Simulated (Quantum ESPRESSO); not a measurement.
# NdN: parallel and opposed starts

Does NdN prefer parallel or opposed moments, or none?

Program: Quantum ESPRESSO 7.5. Level of theory: PBE with U = 7.5 eV on Nd f (atomic projectors); plane waves with SSSP 1.3 efficiency PBE potentials, no spin-orbit coupling. Results are calculated unless marked as measured.

## (1) Set-up

The structure is cubic, space group Fm-3m (No. 225). The conventional cell has a = 5.132 Å, b = 5.132 Å, c = 5.132 Å, α = 90.00°, β = 90.00°, γ = 90.00°. Nearest to Nd lie 6 N at 2.57 Å. N has 6 Nd at 2.57 Å nearest. Farther neighbours and most contacts between anions are not listed.

The cell comes from the Crystallography Open Database.

## (2) Start 1: ferro +

The signs are those of the starting moments on the seeded atoms, the atoms that are given a moment.

The input, pw.in:

```
&CONTROL
  calculation = 'scf'
  prefix = 'pwscf'
  outdir = './tmp'
  pseudo_dir = './pseudo'
  disk_io = 'nowf'
  tprnfor = .true.
  tstress = .true.
/
&SYSTEM
  ibrav = 0
  nat = 2
  ntyp = 2
  ecutwfc = 60
  ecutrho = 480
  nbnd = 17
  occupations = 'smearing'
  smearing = 'mp'
  degauss = 0.00999582
  nspin = 2
  starting_magnetization(1) = 0.2143
  starting_magnetization(2) = 0
/
&ELECTRONS
  conv_thr = 4d-09
  electron_maxstep = 150
  mixing_beta = 0.3
/
ATOMIC_SPECIES
Nd    144.2420 Nd.paw.z_14.atompaw.wentzcovitch.v1.2.upf
N      14.0070 N.pbe-n-radius_5.UPF
CELL_PARAMETERS bohr
   0.0000000000    4.8490372358    4.8490372358
   4.8490372358    0.0000000000    4.8490372358
   4.8490372358    4.8490372358    0.0000000000
ATOMIC_POSITIONS crystal
Nd      0.5000000000    0.5000000000    0.5000000000
N       0.0000000000    0.0000000000    0.0000000000
K_POINTS automatic
8 8 8 0 0 0
HUBBARD {atomic}
U Nd-4f 7.5000
```

Command:

```console
> OMP_NUM_THREADS=1 mpirun -n 2 pw.x -nk 2 -in pw.in > pw.out
```

The program printed:

```text
Program PWSCF v.7.5 starts

     file Nd.paw.z_14.atompaw.wentzcovitch.v1.2.upf: wavefunction(s)  6S 0P 5D 0D 0F renormalized
     Message from routine setup:
     using ibrav=0 with symmetry is DISCOURAGED, use correct ibrav instead

     K-points division:     npool     =       2
     Subspace diagonalization in iterative solution of the eigenvalue problem:

     G-vector sticks info
     --------------------
     sticks:   dense  smooth     PW     G-vecs:    dense   smooth      PW
     Sum        1555     769    241                40533    14331    2421

     Using Slab Decomposition

     bravais-lattice index     =            0
     lattice parameter (alat)  =       6.8576  a.u.
     unit-cell volume          =     228.0324 (a.u.)^3
     number of atoms/cell      =            2
     number of atomic types    =            2
     number of electrons       =        19.00
     number of Kohn-Sham states=           17
     kinetic-energy cutoff     =      60.0000  Ry
     charge density cutoff     =     480.0000  Ry
     scf convergence threshold =      4.0E-09
     mixing beta               =       0.3000
     number of iterations used =            8  plain     mixing
     Exchange-correlation= PBE
                           (   1   4   3   4   0   0   0)
     Hubbard projectors: atomic
     Hubbard parameters of DFT+U (Dudarev formulation) in eV:
     U(Nd-4f) =  7.5000

     Internal variables: lda_plus_u =T, lda_plus_u_kind = 0

     Internal variables: orbital_resolved =F, hub_pot_fix =F, apply_U = F

     celldm(1)=   6.857574  celldm(2)=   0.000000  celldm(3)=   0.000000
     celldm(4)=   0.000000  celldm(5)=   0.000000  celldm(6)=   0.000000

     crystal axes: (cart. coord. in units of alat)
               a(1) = (   0.000000   0.707107   0.707107 )
               a(2) = (   0.707107   0.000000   0.707107 )
               a(3) = (   0.707107   0.707107   0.000000 )

     reciprocal axes: (cart. coord. in units 2 pi/alat)
               b(1) = ( -0.707107  0.707107  0.707107 )
               b(2) = (  0.707107 -0.707107  0.707107 )
               b(3) = (  0.707107  0.707107 -0.707107 )

     PseudoPot. # 1 for Nd read from file:
     Nd.paw.z_14.atompaw.wentzcovitch.v1.2.upf
     Pseudo is Projector augmented-wave + core cor, Zval = 14.0
     Generated using ATOMPAW code
     Shape of augmentation charge: BESSEL
     Using radial grid of 1105 points,  8 beta functions with:
                l(1) =   0
                l(2) =   0
                l(3) =   1
                l(4) =   1
                l(5) =   2
                l(6) =   2
                l(7) =   3
                l(8) =   3
     Q(r) pseudized with 0 coefficients

     PseudoPot. # 2 for N  read from file:
     N.pbe-n-radius_5.UPF
     Pseudo is Ultrasoft + core correction, Zval =  5.0
     Generated using "atomic" code by A. Dal Corso  v.5.1
     Using radial grid of 1085 points,  4 beta functions with:
                l(1) =   0
                l(2) =   0
                l(3) =   1
                l(4) =   1
     Q(r) pseudized with 0 coefficients

     atomic species   valence    mass     pseudopotential
     Nd               14.00   144.24200     Nd( 1.00)
     N                 5.00    14.00700     N ( 1.00)

     Starting magnetic structure
     atomic species   magnetization
     Nd              0.214
     N               0.000

     48 Sym. Ops., with inversion, found

   Cartesian axes

     site n.     atom                  positions (alat units)
         1        Nd     tau(   1) = (   0.7071068   0.7071068   0.7071068  )
         2        N      tau(   2) = (   0.0000000   0.0000000   0.0000000  )

     number of k points=    29  Methfessel-Paxton smearing, width (Ry)=  0.0100
                       cart. coord. in units 2pi/alat
        k(    1) = (   0.0000000   0.0000000   0.0000000), wk =   0.0019531
        k(    2) = (   0.0883883   0.0883883  -0.0883883), wk =   0.0156250
        k(    3) = (   0.1767767   0.1767767  -0.1767767), wk =   0.0156250
        k(    4) = (   0.2651650   0.2651650  -0.2651650), wk =   0.0156250
        k(    5) = (  -0.3535534  -0.3535534   0.3535534), wk =   0.0078125
        [... 24 further k-points ...]

     Dense  grid:    40533 G-vectors     FFT dimensions: (  48,  48,  48)

     Smooth grid:    14331 G-vectors     FFT dimensions: (  36,  36,  36)

     Generating pointlists ...
     new r_m :   0.2917 (alat units)  2.0002 (a.u.) for type    1
     new r_m :   0.2917 (alat units)  2.0002 (a.u.) for type    2

     Initial potential from superposition of free atoms

     starting charge      18.9938, renormalised to      19.0000

     STARTING HUBBARD OCCUPATIONS:

     =================== HUBBARD OCCUPATIONS ===================
     ------------------------ ATOM    1 ------------------------
     Tr[ns(  1)] (up, down, total) =   3.00000  0.00000  3.00000
     Atomic magnetic moment for atom   1 =   3.00000
     [... lines left out ...]
     Number of occupied Hubbard levels =    3.0000

     Atomic wfc used for Hubbard projectors are NOT orthogonalized

     Starting wfcs are   36 randomized atomic wfcs
     Checking if some PAW data can be deallocated...

     Self-consistent Calculation

     iteration #  1     ecut=    60.00 Ry     beta= 0.30
     Davidson diagonalization with overlap
     ethr =  1.00E-02,  avg # of iterations =  1.7

     =================== HUBBARD OCCUPATIONS ===================
     ------------------------ ATOM    1 ------------------------
     Tr[ns(  1)] (up, down, total) =   2.56357  0.04425  2.60782
     Atomic magnetic moment for atom   1 =   2.51932
     [... lines left out ...]
     Number of occupied Hubbard levels =    2.6078

     total energy              =    -556.88793755 Ry
     estimated scf accuracy    <       1.11379705 Ry

     total magnetization       =     2.78 Bohr mag/cell
     absolute magnetization    =     2.97 Bohr mag/cell

     iteration #  2     ecut=    60.00 Ry     beta= 0.30
     Davidson diagonalization with overlap
     ethr =  5.86E-03,  avg # of iterations =  2.1

     total energy              =    -556.75262947 Ry
     estimated scf accuracy    <       5.31604736 Ry

     total magnetization       =     6.03 Bohr mag/cell
     absolute magnetization    =     6.03 Bohr mag/cell

     iteration #  3     ecut=    60.00 Ry     beta= 0.30
     Davidson diagonalization with overlap
     ethr =  5.86E-03,  avg # of iterations =  1.1

     total energy              =    -557.41820244 Ry
     estimated scf accuracy    <       0.36201931 Ry

     total magnetization       =     2.97 Bohr mag/cell
     absolute magnetization    =     3.24 Bohr mag/cell

     [... further iterations left out ...]

     iteration # 13     ecut=    60.00 Ry     beta= 0.30
     Davidson diagonalization with overlap
     c_bands:  1 eigenvalues not converged
     ethr =  9.04E-09,  avg # of iterations =  4.2

     total energy              =    -557.71369271 Ry
     estimated scf accuracy    <       0.00000009 Ry

     total magnetization       =     3.00 Bohr mag/cell
     absolute magnetization    =     3.23 Bohr mag/cell

     iteration # 14     ecut=    60.00 Ry     beta= 0.30
     Davidson diagonalization with overlap
     ethr =  4.56E-10,  avg # of iterations =  5.1

     total energy              =    -557.71369277 Ry
     estimated scf accuracy    <       0.00000021 Ry

     total magnetization       =     3.00 Bohr mag/cell
     absolute magnetization    =     3.23 Bohr mag/cell

     iteration # 15     ecut=    60.00 Ry     beta= 0.30
     Davidson diagonalization with overlap
     ethr =  4.56E-10,  avg # of iterations =  2.9

     total energy              =    -557.71369281 Ry
     estimated scf accuracy    <       0.00000001 Ry

     total magnetization       =     3.00 Bohr mag/cell
     absolute magnetization    =     3.23 Bohr mag/cell

     iteration # 16     ecut=    60.00 Ry     beta= 0.30
     Davidson diagonalization with overlap
     ethr =  6.50E-11,  avg # of iterations =  3.8

     Magnetic moment per site  (integrated on atomic sphere of radius R)
     atom   1 (R=0.292)  charge= 10.2558  magn=  2.9388
     atom   2 (R=0.292)  charge=  5.4232  magn= -0.1134

     End of self-consistent calculation

     =================== HUBBARD OCCUPATIONS ===================
     ------------------------ ATOM    1 ------------------------
     Tr[ns(  1)] (up, down, total) =   3.04837  0.05767  3.10604
     Atomic magnetic moment for atom   1 =   2.99071
     [... lines left out ...]
     Number of occupied Hubbard levels =    3.1060

     [... lines left out ...]
     the Fermi energy is    13.0647 ev

!    total energy              =    -557.71369281 Ry
     estimated scf accuracy    <          2.9E-09 Ry
     smearing contrib. (-TS)   =       0.00000101 Ry
     internal energy E=F+TS    =    -557.71369382 Ry

     The total energy is F=E-TS. E is the sum of the following terms:
     one-electron contribution =     -10.22864495 Ry
     hartree contribution      =      22.01502982 Ry
     xc contribution           =     -19.58230823 Ry
     ewald contribution        =    -120.21119509 Ry
     Hubbard energy            =       0.03074606 Ry
     one-center paw contrib.   =    -429.73732145 Ry

     total magnetization       =     3.00 Bohr mag/cell
     absolute magnetization    =     3.23 Bohr mag/cell

     convergence has been achieved in  16 iterations

     Forces acting on atoms (cartesian axes, Ry/au):

     atom    1 type  1   force =     0.00000000    0.00000000    0.00000000
     atom    2 type  2   force =     0.00000000   -0.00000000   -0.00000000

     Total force =     0.000000     Total SCF correction =     0.000000

     Computing stress (Cartesian axis) and pressure

          total   stress  (Ry/bohr**3)                   (kbar)     P=       36.05
   0.00024509  -0.00000000   0.00000000           36.05       -0.00        0.00
  -0.00000000   0.00024509   0.00000000           -0.00       36.05        0.00
   0.00000000   0.00000000   0.00024509            0.00        0.00       36.05

=------------------------------------------------------------------------------=
   JOB DONE.
=------------------------------------------------------------------------------=
```

It took 68 s on 2 MPI ranks of Arm Neoverse V1, shared host; peak memory 0.57 GiB; 2.3 min of CPU time.

Spin moment in the atom's sphere by atom:

| atom | spin moment in the atom's sphere (μB) |
| --- | --- |
| Nd1 | 2.94 |
| N2 | -0.11 |

Read from the output:

```yaml
smearing_term_ts: -1.37e-5 eV
pressure: 3.606 GPa
magnetization: 2.998 μB
absolute_magnetization: 3.229 μB
final_state: ferromagnetic
```

[end of part 1 of 2]

[Logs and program files are shortened in this print: banners, set-up blocks, solver, clock and traceback lines can be left out without a mark of their own.]

[Logs are printed without paths, hosts, clocks, repeated set-up lines and the standing remarks that a program may print on its own settings, such as how far it seeks lower states.]

[Hosts, paths, dates, database ids (printed as entryN), source tags and the programs' standing remarks are cut or masked in the printed files.]

[Where a cell is said to come from a database of computed structures, the database is the Materials Project.]
